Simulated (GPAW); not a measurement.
# Cost against accuracy in the optics of MgTe, part 2 of 2

Aim: to see which settings the spectrum of MgTe depends on, and what each costs.

GPAW 26.7.0; DFT, LDA, plane-wave PAW (GPAW data sets), scalar-relativistic, RPA, optical limit.

So far, electronic dielectric constant ε∞, mean over x, y and z (by symmetry where fewer were run): step 4 (dielectric function, RPA) 5.17.

## (7) Another setting tried

In this try the input is made faulty on purpose, to show what that does.

Input file df.py:

```python
from gpaw.response.df import DielectricFunction

df = DielectricFunction('full.gpw', frequencies={'type': 'nonlinear', 'domega0': 0.03, 'omega2': 8},
                        ecut=50,
                        eta=0.005,
                        nbands=41,
                        txt='df.txt')
for direction in ['x']:
    df.get_dielectric_function(xc='RPA', direction=direction, filename=f'df_{direction}.csv')
```

Launch:

```console
$ OMP_NUM_THREADS=1 python df.py
```

What it wrote:

```text
Using integrator: PointIntegrator
NonLinearFrequencyDescriptor(from 0.000 to 107.836 eV, 547 points)
Nonperiodic BCs:  [False False False]
Using integrator: PointIntegrator
NonLinearFrequencyDescriptor(from 0.000 to 107.836 eV, 547 points)
Nonperiodic BCs:  [False False False]

Calculating chi0 body with:
    Ground state adapter containing:
    Number of spins: 1
    Number of kpoints: 4096
    Number of irreducible kpoints: 145
    Number of completely occupied states: 8
    Number of partially occupied states: 8

    Linear response parametrization:
    q_c: [0.0, 0.0, 0.0]
    Number of frequency points: 547
    Planewave cutoff: 50.0
    Number of bands: 41
    Number of planewaves: 59
    Broadening (eta): 0.005

Integrating chi0 body.

Symmetries of q_c:
    Direct symmetries (Uq -> q): 24
    Indirect symmetries (TUq -> q): 24
In total 48 allowed symmetries.

145 groups of equivalent kpoints. 96.4599609375% reduction.

Integral kind: spectral function

Calculating chi0 optical extensions with:
    Ground state adapter containing:
    Number of spins: 1
    Number of kpoints: 4096
    Number of irreducible kpoints: 145
    Number of completely occupied states: 8
    Number of partially occupied states: 8

    Linear response parametrization:
    Number of frequency points: 547
    Planewave cutoff: 50.0
    Number of bands: 41
    Number of planewaves: 59
    Broadening (eta): 0.005
Integrating chi0 head and wings.

Symmetries of q_c:
    Direct symmetries (Uq -> q): 24
    Indirect symmetries (TUq -> q): 24
In total 48 allowed symmetries.

145 groups of equivalent kpoints. 96.4599609375% reduction.

Integral kind: spectral function wings
```

Run time: 22 s. Hardware: 1 thread of Arm Neoverse V2, shared host; peak memory 0.3 GiB.

The run finished. A setting was moved off its sound value on purpose, so it serves as a test and not as the result.

The fault put into the input: a broadening far under the mesh's level spacing.

The cure is to go back to the base run's input.

ε∞ hardly moves (5.175 to 5.177), at about the same cost with the bands' step included (this step alone took 22 s, against 22 s). The lines are 0.005 eV wide here and 0.1 eV there, which moves peaks by itself.

The Im ε has structure finer than the step of the table below, so its rows give means over 0.5 eV, whole bins alone (the curve runs from 0 to 15.0 eV). Peaks (eV: height): sound run 4.52: 13.4; this run 3.76: 11.1, 4.02: 10.4, 4.52: 25.2, 5.42: 6.77, 5.66: 6.81, 6.33: 8.35, 6.71: 6.90.

The runs together. Table of Im ε by photon energy; means over each step:

```tsv
photon energy (eV)	sound run	this run
0.5	0.0195	9.8e-4
1.0	0.0435	0.00218
1.5	0.0816	0.00410
2.0	0.214	0.0772
2.5	0.795	0.660
3.0	1.46	1.19
3.5	3.78	3.73
4.0	6.40	6.39
4.5	11.0	12.7
5.0	7.70	7.78
5.5	5.31	5.07
6.0	5.48	5.50
6.5	5.35	5.60
7.0	3.92	3.86
7.5	3.19	3.23
8.0	2.43	2.35
8.5	2.24	2.27
9.0	1.65	1.57
9.5	1.37	1.35
10.0	1.11	1.10
10.5	0.885	0.861
11.0	0.620	0.557
11.5	0.519	0.482
12.0	0.474	0.454
12.5	0.426	0.395
13.0	0.409	0.398
13.5	0.362	0.349
14.0	0.301	0.269
14.5	0.357	0.350
```

## (8) Tetrahedron sum

Another way to do the sum over the zone.

Changes to df.py since step 7:

```diff
@@ -4,4 +4,5 @@
                         ecut=50,
-                        eta=0.005,
+                        eta=0.1,
                         nbands=41,
+                        integrationmode='tetrahedron integration',
                         txt='df.txt')
```

Launch:

```console
$ OMP_NUM_THREADS=1 python df.py
```

What it wrote:

```text
Using integrator: TetrahedronIntegrator
NonLinearFrequencyDescriptor(from 0.000 to 107.836 eV, 547 points)
Nonperiodic BCs:  [False False False]
Using integrator: TetrahedronIntegrator
NonLinearFrequencyDescriptor(from 0.000 to 107.836 eV, 547 points)
Nonperiodic BCs:  [False False False]

Calculating chi0 body with:
    Ground state adapter containing:
    Number of spins: 1
    Number of kpoints: 4096
    Number of irreducible kpoints: 145
    Number of completely occupied states: 8
    Number of partially occupied states: 8

    Linear response parametrization:
[...]
Calculating chi0 optical extensions with:
    Ground state adapter containing:
    Number of spins: 1
    Number of kpoints: 4096
    Number of irreducible kpoints: 145
    Number of completely occupied states: 8
    Number of partially occupied states: 8

    Linear response parametrization:
    Number of frequency points: 547
    Planewave cutoff: 50.0
    Number of bands: 41
    Number of planewaves: 59
    Broadening (eta): 0.1
Integrating chi0 head and wings.

Symmetries of q_c:
    Direct symmetries (Uq -> q): 24
    Indirect symmetries (TUq -> q): 24
In total 48 allowed symmetries.

145 groups of equivalent kpoints. 96.4599609375% reduction.
```

It took 26 s on 1 thread; peak memory 0.31 GiB.

Read-outs, printed or worked out from the files:

```
electronic dielectric constant ε∞, mean over x, y and z (by symmetry where fewer were run) : 5.149
main peak of Im epsilon, first axis                                                        : 4.571 eV
```

The tetrahedron sum gives smoother curves; where it departs from the point sum, at least one of the two isn't converged on this mesh.

The runs together. Im ε against photon energy; read off at these points:

```tsv
photon energy (eV)	base run	tetrahedron sum
0.00	0	0
0.50	0.0194	0.0187
1.00	0.0430	0.0413
1.50	0.0798	0.0752
2.00	0.182	0.150
2.50	0.887	0.737
3.00	1.65	1.40
3.50	3.85	3.15
4.00	6.35	6.29
4.50	13.1	12.0
4.56	13.3	12.7
5.00	7.66	7.90
5.50	5.29	4.99
6.00	5.41	5.50
6.28	6.33	5.89
6.50	4.70	5.35
7.00	3.68	4.12
7.50	3.61	3.05
8.00	2.38	2.53
8.50	2.32	2.18
9.00	1.59	1.70
9.50	1.38	1.36
10.00	1.12	1.15
10.50	0.904	0.868
11.00	0.609	0.647
11.50	0.502	0.513
12.00	0.480	0.470
12.50	0.438	0.415
13.00	0.409	0.409
13.50	0.361	0.385
14.00	0.298	0.308
14.50	0.366	0.346
```

ε∞ goes from 5.17 to 5.15 and the main peak goes from 4.53 to 4.57 eV, at about the same cost with the bands' step included (this step alone took 26 s, against 22 s).

## (9) Cost and result

Missteps, static runs and runs along another axis are left out of this table.

Times include the step that made the bands; memory is that of the last step alone.

Times are for 1 thread of Arm Neoverse V2, shared host. Results by setting:

```tsv
no.	run	electronic dielectric constant ε∞, mean over x, y and z (by symmetry where fewer were run)	main peak of Im epsilon, first axis (eV)	time	memory (GiB)
1	dielectric function, RPA	5.175	4.531	3.9 min	0.3
2	scissors of 0.5 eV	4.818	5.034	3.9 min	0.3
3	local-field cutoff, 100 eV	5.164	4.532	4.1 min	0.92
4	tetrahedron sum	5.149	4.571	4 min	0.31
```

## (10) Outcome

* electronic dielectric constant ε∞, mean over x, y and z (by symmetry where fewer were run) (RPA): 5.17
* main peak of Im epsilon, first axis: 4.53 eV

**Reading.** ε∞, missteps apart, moves most in “scissors of 0.5 eV” (-7 %). It changes by under 1 % in “tetrahedron sum” and “local-field cutoff, 100 eV”. On the mesh the gap is 2.20 eV and the least direct gap 2.20 eV. Across the runs of step 9 the electronic dielectric constant ε∞, mean over x, y and z (by symmetry where fewer were run) runs from 4.82 (scissors of 0.5 eV) to 5.17 (dielectric function, RPA). Excitons and phonon-assisted transitions are missing; LDA gaps are as a rule too small, which pulls the onset down and ε∞ up. Spin-orbit coupling is left out although heavy atoms are present. The sum runs over mesh points, so small or evenly spaced maxima can still be ripples of the mesh.

[Machine, clock and banner lines and Python warnings are left out of the logs.]

[Logs are printed without paths, hosts, clocks, repeated set-up lines and the standing remarks that a program may print on its own settings, such as how far it seeks lower states.]

[Hosts, paths, dates, database ids (printed as entryN), source tags and the programs' standing remarks are cut or masked in the printed files.]
